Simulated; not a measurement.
# V_B-H3 in BP (F-43m), charge 0

One charge state (0) of a complex in BP (F-43m), run in a cell of 216 host atoms with 1 B taken out and 3 H put in.

Main program and level: unnamed code; plane-wave PAW DFT, LDA; relaxation and single points of a defect supercell.

### 1. Starting point

The cell holds 218 atoms: 107 B, 108 P and 3 H. Cell: a = 13.471 Å, b = 13.471 Å, c = 13.471 Å, α = 90.0°, β = 90.0°, γ = 90.0°. It derives from BP (space group F-43m). Nearest the centre at fractional (0.500, 0.500, 0.667): H218 at 0.52 Å, H217 at 0.52 Å, H216 at 0.52 Å, P117 at 1.94 Å, P118 at 1.94 Å, P109 at 1.94 Å, P112 at 1.94 Å, B115 at 3.18 Å.

The host's dielectric constants go in as inputs: 9.30 for the electrons alone, 9.45 with the ions, computed on the host (DFPT, PBEsol, on the LDA cell), and a cell off the functional's own equilibrium shifts the ionic part.

The cell's shortest repeat is 13.5 Å.

### 2. Geometry, LDA

Random displacements of about 0.05 Å break the site symmetry at the start, so that the relaxation can reach a distorted minimum if there is one. Forces are taken at the zone centre alone.

Contents of q0.relax_smeared/input.yaml:

```yaml
crystal:
  lattice:
    - [4.49031504, 0.0, 0.0]
    - [0.0, 0.0, -4.49031504]
    - [0.0, 4.49031504, 0.0]
  atoms:
    - { symbol: B, position: [0.0, 0.0, 0.0] }
    - { symbol: B, position: [0.0, 0.5, 0.5] }
    - { symbol: B, position: [0.5, 0.0, 0.5] }
    - { symbol: B, position: [0.5, 0.5, 0.0] }
    - { symbol: P, position: [0.25, 0.25, 0.75] }
    - { symbol: P, position: [0.25, 0.75, 0.25] }
    - { symbol: P, position: [0.75, 0.25, 0.25] }
    - { symbol: P, position: [0.75, 0.75, 0.75] }
  supercell: [3, 3, 3]
  defects:
    - { vacancy: 115 }
    - { interstitial: { symbol: H, position: [0.47755, 0.47755, 0.644217] } }
    - { interstitial: { symbol: H, position: [0.52245, 0.52245, 0.644217] } }
    - { interstitial: { symbol: H, position: [0.47755, 0.52245, 0.689117] } }
basis:
  ecutwfc: 420
  xc_grid: 2
hamiltonian:
  xc: lda
kpoints:
  mp_grid: { grid: [1, 1, 1] }
scf:
  occupations: { method: fermi_dirac, width: 0.01 }
  max_iter: 80
output:
  forces: true
  charged_corrections:
    epsilon: 9.3
    static_epsilon: 9.45
    defect_position: [0.5, 0.5, 0.666667]
relax:
  f_tol: 0.01
  max_steps: 80
  random_displacement: { amplitude: 0.05, seed: 7 }
checkpoint:
  write: "../q0.relax_smeared.run"
  compress: false
  write_wavefunctions: true
  write_every: 100000
```

Launch:

```bash
$ dft run input.yaml --threads 4 --pin off --max-ram 14131MiB --backend cpu --events-out ev --progress --plain --runs-dir out
```

Numbers of over 12 decimals in the logs are rounded to 6 here.

The log of the run:

```text
[... repeated set-up lines and file paths are left out, and long positions are rounded to six places ...]
Engine: dft, aarch64-unknown-linux-gnu
Pseudopotentials: kind: paw
Pseudopotential: B, paw, valence charge 3, recommended cutoff 420 eV (normal), B.paw
Pseudopotential: P, paw, valence charge 5, recommended cutoff 420 eV (normal), P.paw
Pseudopotential: H, paw, valence charge 1, recommended cutoff 420 eV (normal), H.paw
Functional definition: SPW92
  exchange = slater_x
  correlation = pw_c
Crystal: 218 atoms, lattice volume = 2444.523 Å³
Basis set: ecut = 420 eV, 47833 PW (Γ), exchange–correlation on 192×192×192 points (8 copies of the dense FFT grid, shifted against one another)
Bands: 650, of which v1, the nominal top of the filled ones, is band 432 counted from 1 (431 counted from 0)
Symmetry: 1 space group operations
k-points: 1
Non-local potential: B, projectors of the file, l = 0: 2, l = 1: 2, l = 2: 1
Non-local potential: P, projectors of the file, l = 0: 2, l = 1: 2, l = 2: 2
Non-local potential: H, projectors of the file, l = 0: 2, l = 1: 1
PAW form: soft (Blöchl's): semilocal exchange-correlation on the pseudo side does not see the compensation charge
PAW frozen core: B, regenerated for the run's functional, and the local potential with it (the file was generated under x = pbe(κ = 0.804, μ = 0.219515), c = pbe(β = 0.066725))
PAW frozen core: P, regenerated for the run's functional, and the local potential with it (the file was generated under x = pbe(κ = 0.804, μ = 0.219515), c = pbe(β = 0.066725))
PAW one-centre angular grid: B, 110 points (default); XC on 64 Gauss nodes
PAW one-centre angular grid: P, 110 points (default); XC on 64 Gauss nodes
PAW one-centre angular grid: H, 110 points (default); XC on 64 Gauss nodes
Initial density: superposition of atomic densities (neutral atoms: chi_scale 0, normalization atom), corrected by the library's trained network
Initial wavefunctions: pseudopotential atomic-orbital guess
Functional: x = slater, c = lda
SCF iter   1: F=—  HF=-94559.009680 eV  |F-HF|=—  |Δ(HF+E_count)|=         —  Δρ=5.70e-3  dr2=2.03e0  ethr=1.77e-3  ⟨swp⟩=6.0  Hψ=2992  notcnv=0  defer=194
preconditioner: auto → Resta (q_TF=auto, 2.294 Å⁻¹)  ε∞=5.2  [insulator: Δε(μ)=0.779 eV  Ē_g=10.823 eV  σ=0.010 eV  W_gap=1.00  n_scr=484 (ndim 8)  ℏωp=22.1 eV  f_vac=0.000  D(μ)=0.00/eV (n_scr^D=0)  ε∞_Penn≈5.2]
SCF iter   2: F=—  HF=-94558.620953 eV  |F-HF|=—  |Δ(HF+E_count)|=   3.89e-1  Δρ=2.84e-3  dr2=2.37e-1  ethr=2.35e-4  ⟨swp⟩=3.0  Hψ=807  notcnv=0  defer=209
SCF iter   3: F=—  HF=-94558.563627 eV  |F-HF|=—  |Δ(HF+E_count)|=   5.73e-2  Δρ=8.53e-4  dr2=1.34e-2  ethr=2.75e-5  ⟨swp⟩=3.0  Hψ=891  notcnv=0  defer=209
SCF iter   4: F=—  HF=-94558.560724 eV  |F-HF|=—  |Δ(HF+E_count)|=   2.90e-3  Δρ=1.12e-4  dr2=4.44e-4  ethr=1.55e-6  ⟨swp⟩=2.0  Hψ=874  notcnv=0  defer=209
SCF iter   5: F=—  HF=-94558.560629 eV  |F-HF|=—  |Δ(HF+E_count)|=   9.53e-5  Δρ=3.16e-5  dr2=3.41e-5  ethr=5.13e-8  ⟨swp⟩=2.0  Hψ=1082  notcnv=0  defer=209
SCF iter   6: F=-94558.560627 eV  HF=-94558.560628 eV  |F-HF|=1.57e-6  |Δ(HF+E_count)|=   6.61e-7  Δρ=7.37e-6  dr2=2.37e-6  ethr=2.89e-10  ⟨swp⟩=3.0  Hψ=2071  notcnv=0
SCF 1 converged in 6 iterations: F = -94558.560627 eV  dr2 = 2.37e-6
  greatest PAW one-centre occupation: 0.782 electrons in one spin orbital (limit 2), on the P atom at site 108 (counted from 0), in its partial waves of l = 0
relax step   1: F+E_penalty+E_count = -94558.56062651 eV  Δ(F+E_penalty+E_count) = +0.000e0 eV  max|allowed force component| = 6.611e0 eV/Å  Δτ_max = 0.0000 Å  (6 SCF iters, dr2 threshold 2.50e-6 eV, accepted)
[... the SCF cycles and remarks between the steps are left out from here to the last step ...]
relax step   2: F+E_penalty+E_count = -94565.80706450 eV  Δ(F+E_penalty+E_count) = -7.246e0 eV  max|allowed force component| = 2.948e0 eV/Å  Δτ_max = 0.1949 Å  (5 SCF iters, dr2 threshold 1.00e-4 eV, accepted)
relax step   3: F+E_penalty+E_count = -94568.12266937 eV  Δ(F+E_penalty+E_count) = -2.316e0 eV  max|allowed force component| = 9.518e-1 eV/Å  Δτ_max = 0.1938 Å  (5 SCF iters, dr2 threshold 1.00e-4 eV, accepted)
relax step   4: F+E_penalty+E_count = -94568.33442037 eV  Δ(F+E_penalty+E_count) = -2.118e-1 eV  max|allowed force component| = 3.939e-1 eV/Å  Δτ_max = 0.2000 Å  (5 SCF iters, dr2 threshold 9.45e-5 eV, accepted)
relax step   5: F+E_penalty+E_count = -94568.36600662 eV  Δ(F+E_penalty+E_count) = -3.159e-2 eV  max|allowed force component| = 2.063e-1 eV/Å  Δτ_max = 0.1060 Å  (4 SCF iters, dr2 threshold 1.62e-5 eV, accepted)
relax step   6: F+E_penalty+E_count = -94568.37801841 eV  Δ(F+E_penalty+E_count) = -1.201e-2 eV  max|allowed force component| = 1.198e-1 eV/Å  Δτ_max = 0.0388 Å  (4 SCF iters, dr2 threshold 7.29e-6 eV, accepted)
relax step   7: F+E_penalty+E_count = -94568.38022902 eV  Δ(F+E_penalty+E_count) = -2.211e-3 eV  max|allowed force component| = 9.447e-3 eV/Å  Δτ_max = 0.0224 Å  (4 SCF iters, dr2 threshold 3.94e-6 eV, accepted)
iter 1 solved again at ethr=4.98e-11 eV; its pass at ethr=3.10e-3 eV (dr2=4.30e-7 eV) is discarded
SCF iter   1: F=—  HF=-94568.380229 eV  |F-HF|=—  |Δ(HF+E_count)|=         —  Δρ=3.90e-6  dr2=4.31e-7  ethr=4.98e-11  ⟨swp⟩=1.0  Hψ=1805  notcnv=0  defer=206
SCF iter   2: F=—  HF=-94568.380229 eV  |F-HF|=—  |Δ(HF+E_count)|=   3.54e-8  Δρ=2.31e-6  dr2=1.39e-7  ethr=4.98e-11  ⟨swp⟩=2.0  Hψ=445  notcnv=0  defer=206
SCF iter   3: F=-94568.380229 eV  HF=-94568.380229 eV  |F-HF|=4.26e-9  |Δ(HF+E_count)|=   1.08e-8  Δρ=4.50e-7  dr2=8.82e-9  ethr=1.16e-11  ⟨swp⟩=4.0  Hψ=1565  notcnv=0
SCF 8 converged in 3 iterations: F = -94568.380229 eV  dr2 = 8.82e-9
relax step   8: F+E_penalty+E_count = -94568.38022912 eV  Δ(F+E_penalty+E_count) = -1.021e-7 eV  max|allowed force component| = 9.476e-3 eV/Å  Δτ_max = 0.0000 Å  (3 SCF iters, accepted)
NSCF: frozen V_eff on 1 k-points
the band table was solved once a step of the walk had ended and its energy, with any forces and stress, was formed, with the checks that follow a solve (2929 applications of the Hamiltonian). They found nothing against the state; [...]
SCF converged after 3 iterations
Free energy (F): -94568.380229 eV
Harris-Foulkes:  -94568.380229 eV  (|F-HF|=4.26e-9)
Internal energy: -94568.380229 eV  (E = F + TS)
E sigma→0 (E₀):  -94568.380229 eV
Fermi energy:    10.128410 eV
--- Per-component energies (eV) ---
  E_band       = 2498.639343
  E_kinetic    = 13373.054827
  E_local      = -7394.953669  (includes V_loc(G=0)·N_el)
  E_nonlocal   = 5081.193375
  E_hartree    = 1812.231763
  E_xc         = -10256.336644
  E_vxc        = -10940.443620  (∫ρ·V_xc dr)
  E_paw        = -66109.180189  (= ΣΔE_a)
  E_vpaw       = -1244.671834  (= ΣTr[D̂ρ^β])
  E_aug_tail   = -0.003601  (compensation charges beyond the density's cutoff)
  E_ewald      = -31091.964322
  E_core_change = 17.578230  (= ΣΔE_core)
  E_smearing   = -0.000000  (= −TS)
  E_closure    = 0.000000  (closes the sum)
  Σ components = -94568.380229   (vs F -94568.380229, Δ=0.00e0)
--- Forces (eV/Å), atoms counted from 1 ---
  atom   1  B     -0.00011749     0.00041605    -0.00017038
  atom   2  B     -0.00017756    -0.00006923    -0.00001053
  [... 106 atoms left out ...]
  atom 109  P      0.00631278     0.00521206     0.00169518
  [... 2 atoms left out ...]
  atom 112  P      0.00448818     0.00466445     0.00836488
  [... 2 atoms left out ...]
  atom 115  B     -0.00341786     0.00074570     0.00045837
  [... 1 atom left out ...]
  atom 117  P      0.00691626     0.00332879     0.00613768
  atom 118  P     -0.00857194    -0.00944712    -0.00947644
  [... 19 atoms left out ...]
  atom 138  B      0.00245197    -0.00124860    -0.00250004
  [... 46 atoms left out ...]
  atom 185  B     -0.00145938    -0.00158240    -0.00099896
  [... 30 atoms left out ...]
  atom 216  H     -0.00449937    -0.00500002     0.00170404
  atom 217  H      0.00198160    -0.00364175    -0.00349771
  atom 218  H     -0.00408781    -0.00013921    -0.00395495
  max |Σ_I F_I| component: 1.29e-5 eV/Å
--- Band table (eV) ---
  k-point 0: bands = ["-6.2142", "-5.5466", "-5.5464", "-5.5379", [... 642 left out ...] "15.9124", "15.9143", "15.9145", "15.9230"]
--- Relaxed structure (8 steps of the walk, 8 accepted, 0 SCFs on fresh bases) ---
  F+E_penalty+E_count = -94568.38022912 eV   max|allowed force component| = 9.476e-3 eV/Å
  atoms:
    - { symbol: B, position: [-0.000123, 0.000172, 1.8903415331897938e-5] }
    - { symbol: B, position: [-0.000122, 0.166721, 0.166570] }
    [... 106 atoms left out ...]
    - { symbol: P, position: [0.409168, 0.406867, 0.575882] }
    [... 2 atoms left out ...]
    - { symbol: P, position: [0.593179, 0.590914, 0.575847] }
    [... 2 atoms left out ...]
    - { symbol: B, position: [0.499900, 0.332709, 0.834032] }
    [... 1 atom left out ...]
    - { symbol: P, position: [0.409173, 0.590860, 0.759878] }
    - { symbol: P, position: [0.585867, 0.414190, 0.752558] }
    [... 19 atoms left out ...]
    - { symbol: B, position: [0.499589, 0.670161, 0.836659] }
    [... 46 atoms left out ...]
    - { symbol: B, position: [0.667354, 0.500161, 0.834045] }
    [... 30 atoms left out ...]
    - { symbol: H, position: [0.480410, 0.441032, 0.647142] }
    - { symbol: H, position: [0.558860, 0.519735, 0.647023] }
    - { symbol: H, position: [0.480475, 0.519573, 0.725837] }
```

Elapsed: 5.1 min, on 4 threads of Arm Neoverse V2, shared host; peak memory 4.2 GiB.

The steps of the relaxation:

| step | energy less that of the first step (eV) | largest force component (eV/Å) |
| --- | --- | --- |
| 1 | 0.0000 | 6.6114 |
| 2 | -7.2464 | 2.9475 |
| 3 | -9.5620 | 0.9518 |
| 4 | -9.7738 | 0.3939 |
| 5 | -9.8054 | 0.2063 |
| 6 | -9.8174 | 0.1198 |
| 7 | -9.8196 | 0.0094 |
| 8 | -9.8196 | 0.0095 |

The atoms that moved most (Å, from the sites as typed, ahead of the random displacement, the mean shift of all atoms taken out):

| atom | dx | dy | dz | length |
| --- | --- | --- | --- | --- |
| H218 | 0.038 | 0.493 | 0.038 | 0.496 |
| H216 | 0.037 | 0.037 | 0.491 | 0.494 |
| H217 | 0.489 | 0.036 | 0.036 | 0.491 |
| P112 | 0.131 | -0.103 | -0.103 | 0.196 |
| P109 | -0.103 | -0.102 | 0.131 | 0.195 |
| P117 | -0.103 | 0.131 | -0.102 | 0.195 |
| B114 | -0.048 | 0.043 | -0.007 | 0.065 |
| B113 | -0.048 | -0.007 | 0.043 | 0.065 |

The largest force component ends at 0.0095 eV/Å, within the tolerance of 0.01 eV/Å. The energy fell by 9.82 eV, counted from the randomly displaced start.

Neighbours of the ideal centre at the end:

| atom | distance (Å) |
| --- | --- |
| H217 | 0.877 |
| H216 | 0.877 |
| H218 | 0.880 |
| P118 | 2.003 |
| P109 | 2.137 |
| P117 | 2.138 |
| P112 | 2.138 |
| B184 | 3.188 |
| B115 | 3.188 |
| B185 | 3.188 |
| B106 | 3.191 |
| B136 | 3.191 |
| B130 | 3.192 |
| B107 | 3.238 |
| B113 | 3.239 |
| B177 | 3.239 |

Neighbours of the added atoms: H216: P109 1.43, H217 1.50, H218 1.50 Å; H217: P112 1.43, H216 1.50, H218 1.50 Å; H218: P117 1.43, H217 1.50, H216 1.50 Å.

(Part 1 of 2 ends here.)

[Logs are printed without paths, hosts, clocks, repeated set-up lines and the standing remarks that a program may print on its own settings, such as how far it seeks lower states.]

[Hosts, paths, dates, database ids (printed as entryN), source tags and the programs' standing remarks are cut or masked in the printed files.]

[A defect's name tells the site on which it was built; relaxed atoms can leave that site.]

[For some hosts the program warned that the k-mesh of the response run may be too coarse for force constants and the static dielectric constant; such warnings are not shown here.]
